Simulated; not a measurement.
Rows from a G0W0 calculation on ZrTiO4 (P2_12_12) (G0W0 on LDA, plane waves, PAW; PAW set soft_1; 4×4×4 mesh, 348 empty bands, screening to 108 eV, plasmon pole, PAW set soft_1 files), in eV. Spin-orbit coupling is left out.

```tsv
row	k	band	start	Σx	Σc at the solution	Vxc
A	Γ	v1	8.625	-25.560	4.598	-20.934
B	Γ	c2	11.615	-13.752	-6.908	-22.449
C	Γ	c3	11.678	-13.658	-6.522	-21.922
D	Γ	v3	8.306	-25.539	4.710	-20.677
E	Γ	c1	11.299	-13.421	-7.021	-22.236
F	Γ	v2	8.574	-25.715	4.797	-20.762
```

Question: Work out each quasiparticle level and how far it moved.

The quasiparticle equation reads E = start + Σx + Σc(E) − Vxc.

```tsv
row	E (eV)	shift (eV)
A	8.597	−0.028
B	13.403	+1.789
C	13.420	+1.742
D	8.155	−0.152
E	13.094	+1.795
F	8.418	−0.156
```

The gap over the computed points goes from 2.67 eV to 4.50 eV.

Limits: not at the basis limit; no spin-orbit coupling.

Measured cost of this study's runs, whether or not they are used above (ZrTiO4, 12 atoms), all on 1 × NVIDIA H100 80GB HBM3 (shared by up to 6 runs) with 3 threads of AMD EPYC 7R13 (Zen 3), shared host:

| run | level | k-mesh | cutoff | empty bands | screening cutoff | frequencies | runs | wall time |
| --- | --- | --- | --- | --- | --- | --- | --- | --- |
| SCF and bands | LDA | 6×4×4 | 420 eV | – | – | – | 1 | 15 s |
| G0W0 | LDA | 2×2×2 to 4×4×4 | 420 eV to 1142.9 eV | 123 to 750 | 54 eV to 180 eV | contour deformation; plasmon pole | 7 | 15 s to 6.8 min each |
| SCF and bands | HSE06 | 4×4×4 | 420 eV | – | – | – | 1 | 53 s |
| SCF and bands | r2SCAN | 6×4×4 | 500 eV | – | – | – | 1 | 10 s |
| SCF and bands | LDA, spin-orbit | 6×4×4 | 420 eV | – | – | – | 1 | 9 s |
| G0W0 | HSE06 | 4×4×4 | 420 eV | 348 | 108 eV | contour deformation | 1 | 4.9 min |
| SCF and optical response | LDA | 6×4×4 | 420 eV | – | – | – | 1 | 89 s |
| dielectric response | LDA | 4×4×4 | 420 eV | – | – | – | 1 | 73 s |
| G0W0 | Hartree-Fock | 2×2×2 | 420 eV | 310 | 100 eV | contour deformation | 1 | 2 min |
| SCF and bands | PBE0 | 4×4×4 | 420 eV | – | – | – | 1 | 2 min |
| G0W0 | PBE0 | 4×4×4 | 420 eV | 348 | 108 eV | contour deformation | 1 | 6.9 min |

[Paths, hosts, dates, memory and timing lines, banners, echoed tables and standing remarks are left out of the program output.]

[Logs are printed without paths, hosts, clocks, repeated set-up lines and the standing remarks that a program may print on its own settings, such as how far it seeks lower states.]

[Runs of the session that timed out or met a known fault of the program may be left out.]

[Cells called generated may have been cut or substituted from an entry of the Crystallography Open Database or the Materials Project.]

[Hosts, paths, dates, database ids (printed as entryN), source tags and the programs' standing remarks are cut or masked in the printed files.]
